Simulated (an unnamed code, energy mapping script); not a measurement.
# MnPt: exchange couplings from total energies, part 2 of 2

How strongly do the moments of MnPt couple under r²SCAN? The plan is to run several orders and fit a Heisenberg model.

r²SCAN; plane waves, collinear spin, no spin–orbit coupling.

So far. Step 5 (Order 4: compensated +−, cell B of 4 atoms): The run ends antiferromagnetic, 52.03 meV a magnetic atom below the parallel order of its cell (energies taken at zero occupation width, not the printed F). Step 6 (Order 5: parallel, cell C of 4 atoms): The run ends ferromagnetic. For each magnetic atom its energy differs from the parallel run of the first cell by 2.83 meV, an error that one common reference would have brought in.

In doubt: warnings of the run leave room for a lower electronic state (steps 8, 10), so energies may not be the lowest and differences between runs may mislead.

**7. Compensated +− start in cell C (4 atoms)**

This order reverses 4 of the 4 neighbours at 2.83 Å, 0 of the 2 neighbours at 3.66 Å and 0 of the 4 neighbours at 4.00 Å, counted for an average magnetic atom.

The input, input.yaml:

```yaml
crystal:
  lattice:
    - [0.0, 0.0, -3.66]
    - [2.83, 2.83, 0.0]
    - [2.83, -2.83, 0.0]
  atoms:
    - { symbol: Mn, position: [0.0, 0.0, 0.0], spin: 3.5 }
    - { symbol: Mn, position: [0.0, 0.5, 0.5], spin: -3.5 }
    - { symbol: Pt, position: [0.5, 0.5, 0.0] }
    - { symbol: Pt, position: [0.5, 0.0, 0.5] }
magnetization:
  spin_polarized: true
kpoints:
  mp_grid: { grid: [11, 10, 10] }
hamiltonian:
  xc: r2scan
scf:
  occupations: { method: fermi_dirac, width: 0.1 }
output:
  eigenvalues: true
```

Run with:

```bash
> dft run input.yaml --threads 4 --pin off --max-ram 8192MiB --backend cpu --events-out ev --progress --plain --runs-dir out
```

Numbers of over 12 decimals in the logs are rounded to 6 here.

Output:

```text
[...]
Crystal: 4 atoms, lattice volume = 58.625 Å³
Basis set: ecut = 500 eV, 1509 PW (Γ), exchange–correlation on 108×120×120 points (64 copies of the dense FFT grid, shifted against one another)
Bands: 44, of which v1, the nominal top of the filled ones, is band 33 counted from 1 (32 counted from 0)
Symmetry: 16 space group operations
[...]
k-points: 126 of 1100
[...]
k-point 0 ↑: bands = [... 29 lower, 18.8873, 18.8873, 19.7543, 20.5752, 20.5752, 21.6881, 21.8438, 22.1560, ... 7 higher]
  k-point 1 ↑: bands = [... 29 lower, 18.6139, 18.8842, 19.0890, 19.9872, 20.9929, 21.7422, 22.0470, 22.1095, ... 7 higher]
  k-point 2 ↑: bands = [... 29 lower, 18.1883, 18.2465, 18.8412, 18.8765, 21.0956, 21.6297, 21.6797, 22.0022, ... 7 higher]
  k-point 125 ↓: bands = [... 29 lower, 18.2925, 18.7803, 18.7944, 19.0939, 19.1462, 19.1462, 21.1724, 21.1724, ... 7 higher]
[key lines of the parts left out:]
SCF converged after 17 iterations
Magnetization: 0.0000 μB (33.0000 up, 33.0000 down)
Free energy (F): -32884.626472 eV
Fermi energy:    19.871548 eV
```

Elapsed: 20 s, on 4 threads of Arm Neoverse V1, shared host; peak memory 0.89 GiB; 78 s of CPU time.

The run ends antiferromagnetic, 252.74 meV a magnetic atom below the parallel order of its cell (energies taken at zero occupation width, not the printed F).

**8. Order 7: parallel, cell D of 4 atoms**

The parallel order again, as the reference for this cell.

This run holds the same structure in another cell (a 3.660 → 4.002 Å, c 4.002 → 4.626 Å, α 90.0 → 115.6°, β 90.0 → 115.6°).

input.yaml, the sections that differ from step 7:

```yaml
crystal:
  lattice:
    - [2.83, 2.83, 0.0]
    - [2.83, -2.83, 0.0]
    - [-2.83, 0.0, -3.66]
  atoms:
    - { symbol: Mn, position: [0.0, 0.0, 0.0], spin: 3.5 }
    - { symbol: Mn, position: [0.5, 0.5, 0.0], spin: 3.5 }
    - { symbol: Pt, position: [0.25, 0.75, 0.5] }
    - { symbol: Pt, position: [0.75, 0.25, 0.5] }
kpoints:
  mp_grid: { grid: [11, 11, 11] }
# magnetization, hamiltonian, scf, output: as in step 7
```

Output:

```text
[...]
Crystal: 4 atoms, lattice volume = 58.625 Å³
Basis set: ecut = 500 eV, 1541 PW (Γ), exchange–correlation on 120×120×144 points (64 copies of the dense FFT grid, shifted against one another)
Bands: 44, of which v1, the nominal top of the filled ones, is band 33 counted from 1 (32 counted from 0)
Symmetry: 32 space group operations
[...]
k-points: 126 of 1331
[...]
k-point 0 ↑: bands = [... 29 lower, 16.9267, 17.4541, 17.4796, 17.6473, 18.6467, 18.8507, 18.8507, 19.3559, ... 7 higher]
  k-point 1 ↑: bands = [... 29 lower, 17.0253, 17.4089, 17.6381, 17.6471, 18.6177, 18.7382, 18.7382, 19.3552, ... 7 higher]
  k-point 2 ↑: bands = [... 29 lower, 17.2604, 17.2793, 17.6464, 17.9586, 18.4321, 18.4321, 18.5358, 19.3534, ... 7 higher]
  k-point 125 ↓: bands = [... 29 lower, 19.6908, 20.2544, 20.7118, 21.0571, 21.4321, 21.4477, 22.0606, 22.6933, ... 7 higher]
[key lines of the parts left out:]
SCF converged after 17 iterations
Magnetization: 8.8548 μB (37.4274 up, 28.5726 down)
Free energy (F): -32884.141226 eV
Fermi energy:    19.369787 eV
```

The job ended after 36 s (4 threads; peak memory 0.96 GiB).

The run ends ferromagnetic. For each magnetic atom its energy differs from the parallel run of the first cell by 0.03 meV, an error that one common reference would have brought in.

**9. Order 8: compensated +−, cell D of 4 atoms**

This order reverses 4 of the 4 neighbours at 2.83 Å, 2 of the 2 neighbours at 3.66 Å and 0 of the 4 neighbours at 4.00 Å, counted for an average magnetic atom.

input.yaml: that of step 8 with these lines changed.

```diff
@@ -7,3 +7,3 @@
     - { symbol: Mn, position: [0.0, 0.0, 0.0], spin: 3.5 }
-    - { symbol: Mn, position: [0.5, 0.5, 0.0], spin: 3.5 }
+    - { symbol: Mn, position: [0.5, 0.5, 0.0], spin: -3.5 }
     - { symbol: Pt, position: [0.25, 0.75, 0.5] }
```

Output:

```text
[...]
Crystal: 4 atoms, lattice volume = 58.625 Å³
Basis set: ecut = 500 eV, 1541 PW (Γ), exchange–correlation on 120×120×144 points (64 copies of the dense FFT grid, shifted against one another)
Bands: 44, of which v1, the nominal top of the filled ones, is band 33 counted from 1 (32 counted from 0)
Symmetry: 16 space group operations
[...]
k-points: 126 of 1331
[...]
k-point 0 ↑: bands = [... 29 lower, 17.6475, 18.1542, 19.7348, 20.8961, 21.2241, 21.2241, 21.9227, 21.9976, ... 7 higher]
  k-point 1 ↑: bands = [... 29 lower, 17.6524, 18.2579, 19.7341, 20.9762, 21.1240, 21.1240, 21.6079, 21.9759, ... 7 higher]
  k-point 2 ↑: bands = [... 29 lower, 17.7001, 18.4063, 19.7322, 20.4843, 20.8795, 20.8795, 21.1741, 21.9194, ... 7 higher]
  k-point 125 ↓: bands = [... 29 lower, 17.6391, 17.6972, 18.2806, 18.8777, 19.0632, 20.8491, 21.0634, 21.5799, ... 7 higher]
[key lines of the parts left out:]
SCF converged after 18 iterations
Magnetization: 0.0000 μB (33.0000 up, 33.0000 down)
Free energy (F): -32884.489927 eV
Fermi energy:    19.348715 eV
```

Wall time 21 s (4 threads); peak memory 0.93 GiB; 81 s of CPU time.

The run ends antiferromagnetic, 174.89 meV a magnetic atom below the parallel order of its cell (energies taken at zero occupation width, not the printed F).

**10. Parallel start in cell E (4 atoms)**

The parallel order again, as the reference for this cell.

This run holds the same structure in another cell (a 4.002 → 2.830 Å, b 4.002 → 3.660 Å, c 4.626 → 5.660 Å, α 115.6 → 90.0°, β 115.6 → 90.0°).

input.yaml, the sections that differ from step 9:

```yaml
crystal:
  lattice:
    - [-2.83, 0.0, 0.0]
    - [0.0, 0.0, -3.66]
    - [0.0, -5.66, 0.0]
  atoms:
    - { symbol: Mn, position: [0.0, 0.0, 0.5], spin: 3.5 }
    - { symbol: Mn, position: [0.0, 0.0, 0.0], spin: 3.5 }
    - { symbol: Pt, position: [0.5, 0.5, 0.25] }
    - { symbol: Pt, position: [0.5, 0.5, 0.75] }
kpoints:
  mp_grid: { grid: [14, 11, 7] }
# magnetization, hamiltonian, scf, output: as in step 9
```

Output:

```text
[...]
Crystal: 4 atoms, lattice volume = 58.625 Å³
Basis set: ecut = 500 eV, 1511 PW (Γ), exchange–correlation on 96×108×180 points (64 copies of the dense FFT grid, shifted against one another)
Bands: 44, of which v1, the nominal top of the filled ones, is band 33 counted from 1 (32 counted from 0)
Symmetry: 16 space group operations
[...]
k-points: 192 of 1078
[...]
k-point 0 ↑: bands = [... 29 lower, 16.5651, 16.8278, 16.9900, 17.4511, 17.4565, 18.6477, 18.8493, 18.8493, ... 7 higher]
  k-point 1 ↑: bands = [... 29 lower, 16.7290, 16.7976, 16.8002, 17.4387, 17.6506, 18.5153, 18.5332, 18.7345, ... 7 higher]
  k-point 2 ↑: bands = [... 29 lower, 16.4925, 16.7252, 17.0163, 17.4225, 17.8251, 17.9599, 18.1669, 18.2276, ... 7 higher]
  k-point 191 ↓: bands = [... 29 lower, 19.2125, 20.6473, 20.6998, 21.6642, 22.0512, 23.0384, 23.0385, 24.2413, ... 7 higher]
[key lines of the parts left out:]
SCF converged after 17 iterations
Magnetization: 8.8699 μB (37.4349 up, 28.5651 down)
Free energy (F): -32884.139566 eV
Fermi energy:    19.370765 eV
```

Run time: 57 s. Hardware: 4 threads; peak memory 1.2 GiB.

The run ends ferromagnetic. For each magnetic atom its energy differs from the parallel run of the first cell by 1.35 meV, an error that one common reference would have brought in.

**11. Run 10 (compensated +−; cell E, 4 atoms)**

This order reverses 2 of the 4 neighbours at 2.83 Å, 0 of the 2 neighbours at 3.66 Å and 4 of the 4 neighbours at 4.00 Å, counted for an average magnetic atom.

input.yaml: that of step 10 with these lines changed.

```diff
@@ -7,3 +7,3 @@
     - { symbol: Mn, position: [0.0, 0.0, 0.5], spin: 3.5 }
-    - { symbol: Mn, position: [0.0, 0.0, 0.0], spin: 3.5 }
+    - { symbol: Mn, position: [0.0, 0.0, 0.0], spin: -3.5 }
     - { symbol: Pt, position: [0.5, 0.5, 0.25] }
```

Output:

```text
[...]
Crystal: 4 atoms, lattice volume = 58.625 Å³
Basis set: ecut = 500 eV, 1511 PW (Γ), exchange–correlation on 96×108×180 points (64 copies of the dense FFT grid, shifted against one another)
Bands: 44, of which v1, the nominal top of the filled ones, is band 33 counted from 1 (32 counted from 0)
Symmetry: 8 space group operations
[...]
k-points: 192 of 1078
[...]
k-point 0 ↑: bands = [... 29 lower, 17.5351, 17.7624, 18.1648, 18.3128, 20.9179, 20.9980, 21.5975, 22.1400, ... 7 higher]
  k-point 1 ↑: bands = [... 29 lower, 17.4486, 17.7385, 18.2265, 18.2354, 20.7133, 21.1241, 21.3204, 22.1055, ... 7 higher]
  k-point 2 ↑: bands = [... 29 lower, 17.2870, 17.6899, 17.9935, 18.3564, 20.6189, 20.6375, 21.5882, 22.0319, ... 7 higher]
  k-point 191 ↓: bands = [... 29 lower, 17.5865, 18.3137, 19.0420, 19.2045, 20.3537, 21.7055, 22.6953, 22.8913, ... 7 higher]
[key lines of the parts left out:]
SCF converged after 17 iterations
Magnetization: -0.0000 μB (33.0000 up, 33.0000 down)
Free energy (F): -32884.488186 eV
Fermi energy:    19.363343 eV
```

It took 51 s on 4 threads; peak memory 1.2 GiB.

The run ends antiferromagnetic, 176.81 meV a magnetic atom below the parallel order of its cell (energies taken at zero occupation width, not the printed F).

**12. From energies to couplings**

Each energy difference is a sum of couplings weighted by the pairs that the order reverses. A few near shells are fitted to the differences by least squares. Energies are those extrapolated to zero occupation width, not the free energies F.

Energies from the parallel order of the same cell:

| order | atoms | energy (meV a magnetic atom) | moments (μB) | moments kept as typed | opposed neighbours at 2.83, 3.66, 4.00 Å |
| --- | --- | --- | --- | --- | --- |
| parallel in cell A | 4 | 0.00 | 4.04 | yes | 0, 0, 0 |
| compensated +− in cell A | 4 | 21.89 | 4.06 | yes | 2, 2, 4 |
| parallel in cell B | 4 | 0.00 | 4.04 | yes | 0, 0, 0 |
| compensated +− in cell B | 4 | -52.03 | 4.06 | yes | 0, 2, 0 |
| parallel in cell C | 4 | 0.00 | 4.05 | yes | 0, 0, 0 |
| compensated +− in cell C | 4 | -252.74 | 4.04 | yes | 4, 0, 0 |
| parallel in cell D | 4 | 0.00 | 4.04 | yes | 0, 0, 0 |
| compensated +− in cell D | 4 | -174.89 | 4.01 | yes | 4, 2, 0 |
| parallel in cell E | 4 | 0.00 | 4.05 | yes | 0, 0, 0 |
| compensated +− in cell E | 4 | -176.81 | 4.02 | yes | 2, 0, 4 |

Couplings from the energies, with E = −Σ J e·e over ordered pairs:

| pair | distance (Å) | neighbours | J (meV) |
| --- | --- | --- | --- |
| Mn–Mn | 2.83 | 4 | -25.6 |
| Mn–Mn | 3.66 | 2 | 15.9 |
| Mn–Mn | 4.00 | 4 | 4.25 |
| Mn–Mn | 4.63 | 8 | -5.11 |

These orders cannot tell some unfitted shells from fitted ones: the value at 2.83 Å holds J(2.83) + 2 J(6.33), the value at 3.66 Å holds J(3.66) + 4 J(6.74) and the value at 4.63 Å holds J(4.63) + 2 J(7.31); other unfitted shells add to the values wholly or in part.

Adding the shell at 5.42 Å gives -23, 26, 5.3, -4.1 and -5.8 meV, an exact solve that tests nothing.

Limits of this fit: it misses the energies by up to 68 meV, so no temperature is drawn.

**13. Beside the first set of runs**

The first set of orders, under PBE, took 8.4 min of CPU time summed over its finished orders (seed run apart), these 24 min.

| quantity | this set | first set |
| --- | --- | --- |
| J at 2.83 Å, meV | -25.6 | -36.1 |
| J at 3.66 Å, meV | 15.9 | 13.5 |
| J at 4.00 Å, meV | 4.25 | 2.94 |
| J at 4.63 Å, meV | -5.11 | -5.66 |

The coupling that led in the first set goes from -36.1 to -25.6 meV.

**14. Outcome**

* lowest order tried: compensated +− in cell C
* largest fitted value (a combination of shells), Mn–Mn at 2.83 Å: -25.6 meV

What this shows: Of the orders tried, MnPt prefers the order “compensated +− in cell C” under r²SCAN, with 4 of 4 neighbours at 2.83 Å, 0 of 2 neighbours at 3.66 Å and 0 of 4 neighbours at 4.00 Å opposed. The coupling at 2.83 Å is 0.71 times that of the first set, at 2.8 times the CPU time. The largest fitted value is -26 meV, at 2.83 Å. It is a combination of shells that these orders cannot split, so neither its size nor its sign can be laid on that pair alone. The orders also reverse pairs at 5.42 Å, which are not fitted, so the fitted values hold their part too. No fitted order reverses the pairs at 5.66 Å, so their coupling is unknown and is set to zero in the model. With 5 differences for 4 couplings the fit misses by 68 meV at most, which is not small: farther shells, terms beyond the Heisenberg form or the mesh can cause that. In the fitted orders moments change by up to 0.86 % against the parallel run of the same cell, so their size stays put. Every order is gapless on its mesh at this level. In a metal exchange reaches farther, and a short model of fixed moments is less apt.

1 further run of the session is left out of this account and of its counts and ranges: runs hit by known faults of a program or its files, repeats, responses too ill-conditioned to give a U, cells squeezed past sense, harmless faults, or fits whose shells could not be counted again from the structure.

[Logs and program files are shortened in this print: banners, set-up blocks, solver, clock and traceback lines can be left out without a mark of their own.]

[Logs are printed without paths, hosts, clocks, repeated set-up lines and the standing remarks that a program may print on its own settings, such as how far it seeks lower states.]

[Hosts, paths, dates, database ids (printed as entryN), source tags and the programs' standing remarks are cut or masked in the printed files.]

[Where a cell is said to come from a database of computed structures, the database is the Materials Project.]
